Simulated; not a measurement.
# ScOF (P2_1/c): the host for defect calculations

Aim: the runs on the perfect crystal ScOF (P2_1/c) that a defect calculation needs first.

Program: an electronic-structure code. Level of theory: plane-wave PAW DFT, PBEsol; single point of the host's primitive cell on a dense mesh, in the first sound run; inputs show where later runs differ. Results are calculated unless marked as measured.

Most raw output is cut from this account.

## Step 1: Starting point

It takes space group P2_1/c (No. 14, monoclinic). The conventional cell has a = 5.154 Å, b = 5.124 Å, c = 5.213 Å, α = 90.00°, β = 99.99°, γ = 90.00°. Nearest to Sc lie 4 O at 2.06 to 2.12 Å and 3 F at 2.12 to 2.26 Å. O has 4 Sc at 2.06 to 2.12 Å nearest. Nearest to F lie 3 Sc at 2.12 to 2.26 Å. Farther neighbours and most contacts between anions are not listed.

## Step 2: Primitive cell on a dense mesh

A dense mesh gives the host's converged energy, against which the supercell's sampling is tested.

dense/input.yaml

```yaml
crystal:
  lattice:
    - [5.1537628936, 0.0, -0.005580872]
    - [0.0, 5.1244897808, 0.0]
    - [-0.899249505, 0.0, 5.1352937698]
  atoms:
    - { symbol: Sc, position: [0.69172872, 0.472020584, 0.288034661] }
    - { symbol: Sc, position: [0.30827128, 0.972020584, 0.211965339] }
    - { symbol: Sc, position: [0.30827128, 0.527979416, 0.711965339] }
    - { symbol: Sc, position: [0.69172872, 0.027979416, 0.788034661] }
    - { symbol: O, position: [0.5437008799, 0.7462066387, 0.0119435432] }
    - { symbol: O, position: [0.4562991201, 0.2462066387, 0.4880564568] }
    - { symbol: O, position: [0.4562991201, 0.2537933613, 0.9880564568] }
    - { symbol: O, position: [0.5437008799, 0.7537933613, 0.5119435432] }
    - { symbol: F, position: [0.9427333576, 0.3272621715, 0.659059923] }
    - { symbol: F, position: [0.0572666424, 0.8272621715, 0.840940077] }
    - { symbol: F, position: [0.0572666424, 0.6727378285, 0.340940077] }
    - { symbol: F, position: [0.9427333576, 0.1727378285, 0.159059923] }
basis:
  ecutwfc: 520
  xc_grid: 2
hamiltonian:
  xc: pbesol
kpoints:
  mp_grid: { grid: [6, 6, 6] }
scf:
  occupations: { method: fermi_dirac, width: 0.01 }
  max_iter: 80
```

Run with:

```
> dft run input.yaml --threads 4 --pin off --max-ram 7536MiB --backend cpu --events-out ev --progress --plain --runs-dir out
```

It took 9.4 s on 4 threads of AMD EPYC 7R43, shared host; peak memory 1 GiB; 36 s of CPU time.

## Step 3: Self-consistent run

This step: plane-wave PAW DFT, PBEsol; single point of the defect-free supercell, a test of its k-points.

System of this step: ScOF (P2_1/c). The cell holds 48 atoms: 16 Sc, 16 O and 16 F. Cell: a = 9.451 Å, b = 8.407 Å, c = 9.451 Å, α = 109.8°, β = 114.3°, γ = 108.8°.

pristine.sampling/input.yaml

```yaml
crystal:
  lattice:
    - [-6.0530123986, 5.1244897808, 5.1408746418]
    - [4.2545133886, -5.1244897808, 5.1297128978]
    - [6.0530123986, 5.1244897808, -5.1408746418]
  atoms:
    - { symbol: Sc, position: [0.3800276225, 0.4898816905, 0.581874652] }
    - { symbol: Sc, position: [0.3800276225, 0.9898816905, 0.081874652] }
    - { symbol: Sc, position: [0.8800276225, 0.4898816905, 0.081874652] }
    - { symbol: Sc, position: [0.8800276225, 0.9898816905, 0.581874652] }
    - { symbol: Sc, position: [0.0919929615, 0.2601183095, 0.140145932] }
    - { symbol: Sc, position: [0.0919929615, 0.7601183095, 0.640145932] }
    - { symbol: Sc, position: [0.5919929615, 0.2601183095, 0.640145932] }
    - { symbol: Sc, position: [0.5919929615, 0.7601183095, 0.140145932] }
[... 36 atom lines left out ...]
    - { symbol: F, position: [0.1658988757, 0.0508966403, 0.057735593] }
    - { symbol: F, position: [0.1658988757, 0.5508966403, 0.557735593] }
    - { symbol: F, position: [0.6658988757, 0.0508966403, 0.557735593] }
    - { symbol: F, position: [0.6658988757, 0.5508966403, 0.057735593] }
basis:
  ecutwfc: 520
  xc_grid: 2
hamiltonian:
  xc: pbesol
kpoints:
  mp_grid: { grid: [1, 1, 1] }
scf:
  occupations: { method: fermi_dirac, width: 0.01 }
  max_iter: 80
```

Elapsed: 3.2 s, on 4 threads; peak memory 0.94 GiB.

Numbers from this step:

```yaml
energy_over_dense_mesh: 0.003083 eV/atom
```

## Step 4: Defect free supercell relaxed from its symmetric sites

This cell, the one that will hold the defects, is built from the relaxed host. Its coarser k-points can move the atoms a little, so it is relaxed from the symmetric sites, as the reference for the test of stability.

This step: plane-wave PAW DFT, PBEsol; relaxation of the defect-free supercell from its symmetric sites.

pristine.symmetric/input.yaml, as its differences from pristine.sampling/input.yaml of step 3:

```diff
@@ -64 +64,12 @@
   max_iter: 80
+output:
+  forces: true
+relax:
+  f_tol: 0.01
+  max_steps: 60
+  escape_saddle: false
+checkpoint:
+  write: "../pristine.symmetric.run"
+  compress: false
+  write_wavefunctions: false
+  write_every: 100000
```

Run time: 14 s. Hardware: 4 threads; peak memory 0.96 GiB.

Relaxation path:

```csv
step,energy less that of the first step (eV),largest force component (eV/Å)
1,0.0000,0.0264
2,-0.0017,0.0146
3,-0.0035,0.0106
4,-0.0044,0.0068
```

The run keeps the 16 symmetry operations that it works with, so distortions that break them were not tested.

The atoms that moved most (Å):

```csv
atom,dx,dy,dz,length
F34,0.009,-0.017,-0.019,0.027
F36,0.009,-0.017,-0.019,0.027
F37,-0.009,-0.017,0.019,0.027
F38,-0.009,-0.017,0.019,0.027
F42,-0.009,0.017,0.019,0.027
F43,-0.009,0.017,0.019,0.027
F45,0.009,0.017,-0.019,0.027
F33,0.009,-0.017,-0.019,0.027
```

First to last step the energy falls by 0.004 eV; the largest move, 0.027 Å, is that of F34 and 15 other atoms alike.

## Step 5: Defect free supercell relaxed from displaced atoms

This step: plane-wave PAW DFT, PBEsol; relaxation of the defect-free supercell from random displacements, a test of the host's stability.

pristine.rattled/input.yaml, as its differences from pristine.symmetric/input.yaml of step 4:

```diff
@@ -68,6 +68,6 @@
   f_tol: 0.01
-  max_steps: 60
-  escape_saddle: false
+  max_steps: 120
+  random_displacement: { amplitude: 0.08, seed: 57 }
 checkpoint:
-  write: "../pristine.symmetric.run"
+  write: "../pristine.rattled.run"
   compress: false
```

Elapsed: 16 s, on 4 threads; peak memory 0.92 GiB.

The steps of the relaxation:

```csv
step,energy less that of the first step (eV),largest force component (eV/Å)
1,0.0000,2.3675
2,-1.5469,0.7181
3,-1.9280,0.0385
4,-1.9302,0.0037
```

The atoms that moved most (Å, from the sites as typed, ahead of the random displacement, the mean shift of all atoms taken out):

```csv
atom,dx,dy,dz,length
F33,0.009,-0.017,-0.019,0.027
F44,-0.009,0.017,0.018,0.027
F42,-0.009,0.017,0.018,0.027
F48,0.009,0.017,-0.018,0.027
F37,-0.009,-0.017,0.018,0.027
F39,-0.009,-0.017,0.018,0.027
F40,-0.009,-0.017,0.018,0.026
F47,0.009,0.017,-0.018,0.026
```

The relaxation ends 40 meV an atom lower than the displaced start, with a largest force component of 0.0037 eV/Å.

## Step 6: Summary of results

```
supercell relaxed in its symmetry less the displaced and relaxed one : 0.000 eV
energy an atom at the zone centre alone less that on the dense mesh  : 0.003 eV
```

What this shows: Step 5: The energy fell by 1.930 eV from the randomly displaced start; against the sites as typed, F33 ends farthest off, by 0.03 Å, once the mean shift is taken out. The displaced cell ends within 0.01 eV of the symmetric one relaxed in its symmetry, so no lower structure shows in this supercell. All at zero temperature.

[Logs are printed without paths, hosts, clocks, repeated set-up lines and the standing remarks that a program may print on its own settings, such as how far it seeks lower states.]

[Hosts, paths, dates, database ids (printed as entryN), source tags and the programs' standing remarks are cut or masked in the printed files.]

[Runs of the host that timed out are not shown.]

[For some hosts the program warned that the k-mesh of the response run may be too coarse for force constants and the static dielectric constant; such warnings are not always shown.]
